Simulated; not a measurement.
# Os: what the settings do to the optical spectrum

Settings are changed, step by step, from a base run on Os.

Main program and level: unnamed code; DFT, PBE, plane-wave PAW, default files, scalar-relativistic, independent-particle optical response without local fields.

## Step 1: The structure

Symmetry: P6_3/mmc, No. 194, hexagonal system. The conventional cell has a = 2.734 Å, b = 2.734 Å, c = 4.320 Å, α = 90.00°, β = 90.00°, γ = 120.00°. Nearest to Os lie 12 Os at 2.68 to 2.73 Å.

As a file:

```cif
data_structure
_symmetry_space_group_name_H-M 'P 1'
_symmetry_Int_Tables_number 1
_cell_length_a 2.7341
_cell_length_b 2.7341
_cell_length_c 4.3197
_cell_angle_alpha 90.000
_cell_angle_beta 90.000
_cell_angle_gamma 120.000
_cell_volume 27.96
loop_
_atom_site_label
_atom_site_type_symbol
_atom_site_fract_x
_atom_site_fract_y
_atom_site_fract_z
_atom_site_occupancy
Os1 Os 0.66667 0.33333 0.75000 1
Os2 Os 0.33333 0.66667 0.25000 1
```

## Step 2: Spectrum

The spectrum is a sum over vertical transitions between filled and empty bands at the fixed density, so many empty bands are needed.

input.yaml

```yaml
crystal:
  lattice:
    - [2.7341, 0.0, 0.0]
    - [-1.36705, 2.3678000565, 0.0]
    - [0.0, 0.0, 4.3197]
  atoms:
    - { symbol: Os, position: [0.6666666667, 0.3333333333, 0.75] }
    - { symbol: Os, position: [0.3333333333, 0.6666666667, 0.25] }
kpoints:
  mp_grid: { grid: [12, 12, 7] }
scf:
  occupations: { method: fermi_dirac, width: 0.05 }
hamiltonian:
  xc: pbe
  pseudopotentials: { kind: paw }
output:
  optics:
    e_range: [0, 20]
    de: 0.05
    sigma: 0.15
    drude_damping: 0.03
    nscf_kmesh: { grid: [15, 15, 8] }
    bands: { spectra_wanted_up_to: 20 }
```

Launch:

```console
$ dft run input.yaml --threads 4 --pin off --max-ram 8192MiB --backend cpu --events-out ev --progress --plain --runs-dir out
```

Numbers of over 12 decimals in the logs are rounded to 6 here.

What it wrote:

```text
[...]
Crystal: 2 atoms, lattice volume = 27.965 Å³
Basis set: ecut = 420 eV, 537 PW (Γ)
Bands: 20, of which v1, the nominal top of the filled ones, is band 16 counted from 1 (15 counted from 0)
[...]
Space group: P63/mmc (ITA 194), of the structure as read, at distance tolerance 3.0e-5 Å
k-points: 76 of 1008
[...]
SCF 1 converged in 7 iterations: F = -22769.091097 eV  dr2 = 3.88e-12
[...]
SCF converged after 7 iterations
Free energy (F): -22769.091097 eV
[...]
Fermi energy:    26.069207 eV
[...]
(head of the table of spectra)
# intraband_term = drude
# n_periodic_directions = 3
# eps1_interband_at_0(xx yy zz xy xz yz) = 81.609676 81.609676 77.005345 0.000000 0.000000 -0.000000
# eps1_interband_at_0_completed(xx yy zz) = 81.692398 81.692398 77.087095
# k_sum = mesh_cells
# eps2_relative_error = 0.0005
# drude_weight_relative_error = 0.0051
# eps1_interband_at_0_relative_error = 0.0037
# f_sum_interband_n_eff(xx yy zz) = 25.449416 25.449416 24.945774
# f_sum_interband_n_eff_momentum_only(xx yy zz) = 17.290624 17.290624 16.877146
# fermi_ev = 26.052246
# fermi_mp_grid = 15 15 8
# fermi_mp_shift = 0 0 0
# occupation_method = fermi_dirac
# smearing_width_ev = 5e-2
# drude_damping_ev = 3e-2
# drude_plasma_energy_squared_ev2(xx yy zz xy xz yz) = 64.409229 64.409229 89.018210 -0.000000 -0.000000 0.000000
# drude_plasma_energy_ev(xx yy zz) = 8.025536 8.025536 9.434946
# f_sum_intraband_n_eff(xx yy zz) = 1.306311 1.306311 1.805416
# f_sum_n_eff(xx yy zz) = 26.755727 26.755727 26.751190 of n_electrons = 32.000000
```

It took 72 s on 4 threads of Intel Xeon Platinum 8375C at 2.90GHz (Ice Lake), shared host; peak memory 1.2 GiB.

This step gave:

| Quantity | Value |
| --- | --- |
| main peak of the optical conductivity above 1 eV, first axis | 2.867 eV |
| Drude plasma energy, first axis | 8.026 eV |
| bands summed | 37 |
| spectra valid up to | 33.65 eV |
| program's estimate of the k-sum error in Im epsilon | 0.05 % |
| electrons in the f-sum | 26.76 |

The Im ε has structure finer than the step of the table below, so its rows give means over 0.5 eV, whole bins alone (the curve runs from 0.3 to 20 eV). Peaks (eV: height): E ∥ x or y 2.85: 60.2; E ∥ z 1.30: 58.4, 2.80: 48.8.

Im ε against photon energy; means over each step:

```csv
photon energy (eV),E ∥ x or y,E ∥ z
1.0,12.8,39.6
1.5,7.15,39.2
2.0,12.1,14.6
2.5,42.7,35.2
3.0,52.3,38.0
3.5,34.3,21.5
4.0,33.5,20.0
4.5,23.0,19.9
5.0,14.2,21.3
5.5,9.54,12.1
6.0,8.80,7.52
6.5,6.56,6.22
7.0,4.83,5.17
7.5,3.56,3.63
8.0,3.16,3.05
8.5,3.10,3.59
9.0,3.25,4.16
9.5,3.36,3.89
10.0,4.10,4.20
10.5,4.40,5.71
11.0,4.72,4.20
11.5,3.17,3.68
12.0,2.96,3.65
12.5,2.67,2.97
13.0,2.68,2.92
13.5,2.61,2.78
14.0,2.31,3.02
14.5,2.38,2.73
15.0,2.07,2.67
15.5,2.07,3.30
16.0,2.78,3.71
16.5,4.30,4.54
17.0,4.81,4.22
17.5,5.27,3.74
18.0,5.16,3.65
18.5,5.08,4.31
19.0,4.00,3.99
19.5,3.00,2.87
```

## Step 3: Functional LDA

Another local or semilocal functional on the same cell shows how much of the result is the choice of functional.

This step: DFT, LDA, plane-wave PAW, default files, scalar-relativistic, independent-particle optical response without local fields.

input.yaml, as its differences from that of step 2:

```diff
@@ -13,3 +13,3 @@
 hamiltonian:
-  xc: pbe
+  xc: lda
   pseudopotentials: { kind: paw }
```

What it wrote:

```text
[...]
Crystal: 2 atoms, lattice volume = 27.965 Å³
Basis set: ecut = 420 eV, 537 PW (Γ)
Bands: 20, of which v1, the nominal top of the filled ones, is band 16 counted from 1 (15 counted from 0)
[...]
k-points: 76 of 1008
[...]
SCF 1 converged in 8 iterations: F = -22236.977436 eV  dr2 = 7.03e-13
[...]
SCF converged after 8 iterations
Free energy (F): -22236.977436 eV
[...]
Fermi energy:    25.701051 eV
[...]
(head of the table of spectra)
# intraband_term = drude
# n_periodic_directions = 3
[...]
# eps1_interband_at_0_completed(xx yy zz) = 82.300032 82.300032 77.872160
# k_sum = mesh_cells
# eps2_relative_error = 0.0016
# drude_weight_relative_error = 0.0087
# eps1_interband_at_0_relative_error = 0.0037
# f_sum_interband_n_eff(xx yy zz) = 25.446692 25.446692 24.945529
# f_sum_interband_n_eff_momentum_only(xx yy zz) = 17.281796 17.281796 16.889699
# fermi_ev = 25.682970
# fermi_mp_grid = 15 15 8
# fermi_mp_shift = 0 0 0
# occupation_method = fermi_dirac
# smearing_width_ev = 5e-2
# drude_damping_ev = 3e-2
[...]
# drude_plasma_energy_ev(xx yy zz) = 8.090112 8.090112 9.481077
# f_sum_intraband_n_eff(xx yy zz) = 1.327417 1.327417 1.823114
# f_sum_n_eff(xx yy zz) = 26.774109 26.774109 26.768643 of n_electrons = 32.000000
```

Wall time 28 s (4 threads); peak memory 1.2 GiB; 1.8 min of CPU time.

This step gave:

* main peak of the optical conductivity above 1 eV, first axis: 2.857 eV
* Drude plasma energy, first axis: 8.090 eV
* spectra valid up to: 33.66 eV
* program's estimate of the k-sum error in Im epsilon: 0.16 %
* electrons in the f-sum: 26.77

The runs together, line E ∥ x or y. Table of Im ε, E ∥ x or y by photon energy; read off at these points:

| photon energy (eV) | base run | functional LDA |
| --- | --- | --- |
| 0.50 | 35.2 | 35.5 |
| 1.00 | 12.7 | 12.9 |
| 1.50 | 6.64 | 6.81 |
| 2.00 | 11.1 | 11.7 |
| 2.50 | 44.6 | 45.7 |
| 2.80 | 60.1 | 60.4 |
| 2.85 | 60.2 | 60.2 |
| 3.00 | 53.4 | 52.9 |
| 3.50 | 33.2 | 33.3 |
| 4.00 | 34.4 | 34.5 |
| 4.50 | 22.2 | 21.9 |
| 5.00 | 14.3 | 14.2 |
| 5.50 | 9.19 | 9.13 |
| 6.00 | 8.92 | 8.93 |
| 6.50 | 6.32 | 6.33 |
| 7.00 | 4.79 | 4.76 |
| 7.50 | 3.50 | 3.50 |
| 8.00 | 3.17 | 3.21 |
| 8.50 | 3.08 | 3.17 |
| 9.00 | 3.26 | 3.31 |
| 9.50 | 3.26 | 3.37 |
| 10.00 | 4.21 | 4.20 |
| 10.50 | 4.21 | 4.46 |
| 11.00 | 4.84 | 4.64 |
| 11.50 | 3.10 | 3.04 |
| 12.00 | 3.00 | 3.04 |
| 12.50 | 2.64 | 2.59 |
| 13.00 | 2.75 | 2.70 |
| 13.50 | 2.66 | 2.63 |
| 14.00 | 2.23 | 2.23 |
| 14.50 | 2.44 | 2.35 |
| 15.00 | 2.04 | 1.95 |
| 15.50 | 2.06 | 1.96 |
| 16.00 | 2.79 | 2.43 |
| 16.50 | 4.36 | 3.93 |
| 17.00 | 4.68 | 4.54 |
| 17.50 | 5.33 | 5.21 |
| 18.00 | 5.15 | 4.99 |
| 18.50 | 5.15 | 5.24 |
| 19.00 | 4.02 | 4.28 |
| 19.50 | 3.02 | 3.09 |
| 20.00 | 2.39 | 2.46 |

The conductivity's main peak above 1 eV goes from 2.87 to 2.86 eV and the Drude plasma energy along the first axis goes from 8.03 to 8.09 eV, in 38 % of the base run's time.

## Step 4: Functional r2SCAN

The geometry of step 2 again, with the functional and the cutoff changed.

One rung up from the GGA: a meta-GGA.

This step: DFT, r2SCAN, plane-wave PAW, default files, scalar-relativistic, independent-particle optical response without local fields.

input.yaml, as its differences from that of step 3:

```diff
@@ -13,3 +13,3 @@
 hamiltonian:
-  xc: lda
+  xc: r2scan
   pseudopotentials: { kind: paw }
```

Total energies of two functionals don't compare. The cutoff isn't typed and follows the default for these files.

What it wrote:

```text
[...]
Crystal: 2 atoms, lattice volume = 27.965 Å³
Basis set: ecut = 500 eV, 687 PW (Γ), exchange–correlation on 80×80×128 points (64 copies of the dense FFT grid, shifted against one another)
Bands: 20, of which v1, the nominal top of the filled ones, is band 16 counted from 1 (15 counted from 0)
[...]
k-points: 76 of 1008
[...]
SCF 1 converged in 10 iterations: F = -22795.275327 eV  dr2 = 1.30e-14
[...]
SCF converged after 10 iterations
Free energy (F): -22795.275327 eV
[...]
Fermi energy:    25.866482 eV
[...]
(head of the table of spectra)
# intraband_term = drude
# n_periodic_directions = 3
[...]
# eps1_interband_at_0_completed(xx yy zz) = 79.294790 79.294790 74.881836
# k_sum = mesh_cells
# eps2_relative_error = 0.0006
# drude_weight_relative_error = 0.0075
# eps1_interband_at_0_relative_error = 0.0037
# f_sum_interband_n_eff(xx yy zz) = 26.467344 26.467344 25.932307
# f_sum_interband_n_eff_momentum_only(xx yy zz) = 16.603744 16.603744 16.203008
# fermi_ev = 25.850057
# fermi_mp_grid = 15 15 8
# fermi_mp_shift = 0 0 0
# occupation_method = fermi_dirac
# smearing_width_ev = 5e-2
# drude_damping_ev = 3e-2
[...]
# drude_plasma_energy_ev(xx yy zz) = 8.122491 8.122491 9.601257
# f_sum_intraband_n_eff(xx yy zz) = 1.338064 1.338064 1.869625
# f_sum_n_eff(xx yy zz) = 27.805408 27.805408 27.801932 of n_electrons = 32.000000
```

Wall time 77 s (4 threads); peak memory 1.3 GiB.

This step gave:

| Quantity | Value |
| --- | --- |
| main peak of the optical conductivity above 1 eV, first axis | 2.996 eV |
| Drude plasma energy, first axis | 8.122 eV |
| spectra valid up to | 35.22 eV |
| program's estimate of the k-sum error in Im epsilon | 0.06 % |
| electrons in the f-sum | 27.81 |

The runs together, line E ∥ x or y. The Im ε, E ∥ x or y by photon energy; read off at these points:

```
photon energy (eV)  base run  functional r2SCAN
              0.50      35.2               35.5
              1.00      12.7               12.1
              1.50      6.64               6.40
              2.00      11.1               8.69
              2.50      44.6               33.2
              2.85      60.2               55.3
              3.00      53.4               57.3
              3.50      33.2               35.0
              4.00      34.4               31.4
              4.50      22.2               27.6
              5.00      14.3               15.6
              5.50      9.19               10.6
              6.00      8.92               8.70
              6.50      6.32               7.75
              7.00      4.79               5.41
              7.50      3.50               4.04
              8.00      3.17               3.12
              8.50      3.08               2.88
              9.00      3.26               2.92
              9.50      3.26               2.98
             10.00      4.21               3.07
             10.50      4.21               3.91
             11.00      4.84               3.76
             11.50      3.10               4.81
             12.00      3.00               3.07
             12.50      2.64               2.74
             13.00      2.75               2.59
             13.50      2.66               2.50
             14.00      2.23               2.46
             14.50      2.44               2.37
             15.00      2.04               2.31
             15.50      2.06               2.15
             16.00      2.79               2.01
             16.50      4.36               2.15
             17.00      4.68               3.36
             17.50      5.33               4.72
             18.00      5.15               5.01
             18.50      5.15               5.04
             19.00      4.02               5.18
             19.50      3.02               4.66
             20.00      2.39               3.44
```

The conductivity's main peak above 1 eV goes from 2.87 to 3.00 eV and the Drude plasma energy along the first axis goes from 8.03 to 8.12 eV, at about the same cost.

## Step 5: Spin-orbit coupling

Spin-orbit coupling splits p, d and f bands, most on heavy atoms, and doubles the states to solve for.

This step: DFT, PBE, plane-wave PAW, default files, with spin-orbit coupling, independent-particle optical response without local fields.

input.yaml, as its differences from that of step 4:

```diff
@@ -13,4 +13,7 @@
 hamiltonian:
-  xc: r2scan
-  pseudopotentials: { kind: paw }
+  xc: pbe
+  pseudopotentials: { kind: paw_fr }
+magnetization:
+  noncollinear: true
+  spin_orbit: true
 output:
```

What it wrote:

```text
[...]
Crystal: 2 atoms, lattice volume = 27.965 Å³
Basis set: ecut = 420 eV, 537 PW (Γ)
Bands: 40, of which v1, the nominal top of the filled ones, is band 32 counted from 1 (31 counted from 0)
[...]
k-points: 76 of 1008
[...]
SCF 1 converged in 8 iterations: F = -22827.665830 eV  dr2 = 1.87e-12
[...]
SCF converged after 8 iterations
Magnetization: |M| = 0.0000 μB,  M = (+0.0000, +0.0000, +0.0000) μB
[...]
Free energy (F): -22827.665830 eV
[...]
Fermi energy:    26.164034 eV
[...]
(head of the table of spectra)
# intraband_term = drude
# n_periodic_directions = 3
[...]
# eps1_interband_at_0_completed(xx yy zz) = 59.917606 59.917606 74.952430
# k_sum = mesh_cells
# eps2_relative_error = 0.0005
# drude_weight_relative_error = 0.0051
# eps1_interband_at_0_relative_error = 0.0037
# f_sum_interband_n_eff(xx yy zz) = 25.607841 25.607841 25.130431
# f_sum_interband_n_eff_momentum_only(xx yy zz) = 17.503097 17.503097 17.111869
# fermi_ev = 26.140756
# fermi_mp_grid = 15 15 8
# fermi_mp_shift = 0 0 0
# occupation_method = fermi_dirac
# smearing_width_ev = 5e-2
# drude_damping_ev = 3e-2
[...]
# drude_plasma_energy_ev(xx yy zz) = 7.548702 7.548702 8.963436
# f_sum_intraband_n_eff(xx yy zz) = 1.155694 1.155694 1.629474
# f_sum_n_eff(xx yy zz) = 26.763536 26.763536 26.759904 of n_electrons = 32.000000
```

Run time: 9.9 min. Hardware: 4 threads; peak memory 2.5 GiB; 39 min of CPU time.

Read-outs, printed or worked out from the files:

| Quantity | Value |
| --- | --- |
| main peak of the optical conductivity above 1 eV, first axis | 2.856 eV |
| Drude plasma energy, first axis | 7.549 eV |
| bands summed | 74 |
| spectra valid up to | 33.65 eV |
| program's estimate of the k-sum error in Im epsilon | 0.05 % |
| electrons in the f-sum | 26.76 |

The runs together, line E ∥ x or y. Table of Im ε, E ∥ x or y by photon energy; read off at these points:

```csv
photon energy (eV),base run,spin-orbit coupling
0.50,35.2,42.9
1.00,12.7,15.8
1.50,6.64,8.86
2.00,11.1,12.2
2.50,44.6,47.1
2.80,60.1,58.3
2.85,60.2,57.9
3.00,53.4,50.9
3.50,33.2,30.3
4.00,34.4,26.4
4.50,22.2,26.0
5.00,14.3,15.7
5.50,9.19,10.3
6.00,8.92,9.38
6.50,6.32,6.96
7.00,4.79,5.10
7.50,3.50,3.75
8.00,3.17,3.20
8.50,3.08,3.05
9.00,3.26,3.48
9.50,3.26,3.25
10.00,4.21,4.28
10.50,4.21,4.49
11.00,4.84,4.67
11.50,3.10,3.15
12.00,3.00,3.27
12.50,2.64,2.73
13.00,2.75,2.69
13.50,2.66,2.59
14.00,2.23,2.33
14.50,2.44,2.50
15.00,2.04,2.17
15.50,2.06,2.36
16.00,2.79,3.02
16.50,4.36,4.13
17.00,4.68,4.81
17.50,5.33,5.05
18.00,5.15,5.06
18.50,5.15,4.68
19.00,4.02,3.95
19.50,3.02,3.02
20.00,2.39,2.37
```

The conductivity's main peak above 1 eV goes from 2.87 to 2.86 eV and the Drude plasma energy along the first axis goes from 8.03 to 7.55 eV, at 8.2 times the base run's time.

## Step 6: Cost and result

Times are for 4 threads of Intel Xeon Platinum 8375C at 2.90GHz (Ice Lake), shared host. The series side by side:

```
no.                  run  Drude plasma energy, first axis (eV)  main peak of the optical conductivity above 1 eV, first axis (eV)     time  memory (GiB)
  1             spectrum                                 8.026                                                              2.867     72 s           1.2
  2       functional LDA                                 8.090                                                              2.857     28 s           1.2
  3    functional r2SCAN                                 8.122                                                              2.996     77 s           1.3
  4  spin-orbit coupling                                 7.549                                                              2.856  9.9 min           2.5
```

## Step 7: Outcome

```
main peak of the optical conductivity above 1 eV, first axis : 2.87 eV
Drude plasma energy, first axis                              : 8.03 eV
```

What this shows: The Drude plasma energy along the first axis moves most in “spin-orbit coupling” (-6 %) and “functional r2SCAN” (+1 %). It changes by under 1 % in “functional LDA”. Along x the bare Drude plasma energy is 8.0 eV; Re ε first rises through zero at 1.46 eV, far lower, because interband transitions screen the carriers. Im ε is 6.8 there, so the loss peak at that energy is weak. Across the runs of step 6 the Drude plasma energy, first axis runs from 7.55 eV (spin-orbit coupling) to 8.12 eV (functional r2SCAN), while the wall time spans a factor of 22. In the base run ε includes the program's bounded estimate of what the bands above those summed add. The carriers' damping of 0.03 eV is typed, not computed; at 0.8 eV the carriers give 24 % of Im ε along the first axis; the rest comes from the sum over bands, which at low energy also holds close bands and the noise of the mesh. Spin-orbit coupling is left out of the base run although heavy atoms are present. The Fermi-Dirac width of 0.05 eV acts as an electron temperature of 580 K in the carriers' term.

[Logs are printed without paths, hosts, clocks, repeated set-up lines and the standing remarks that a program may print on its own settings, such as how far it seeks lower states.]

[Hosts, paths, dates, database ids (printed as entryN), source tags and the programs' standing remarks are cut or masked in the printed files.]
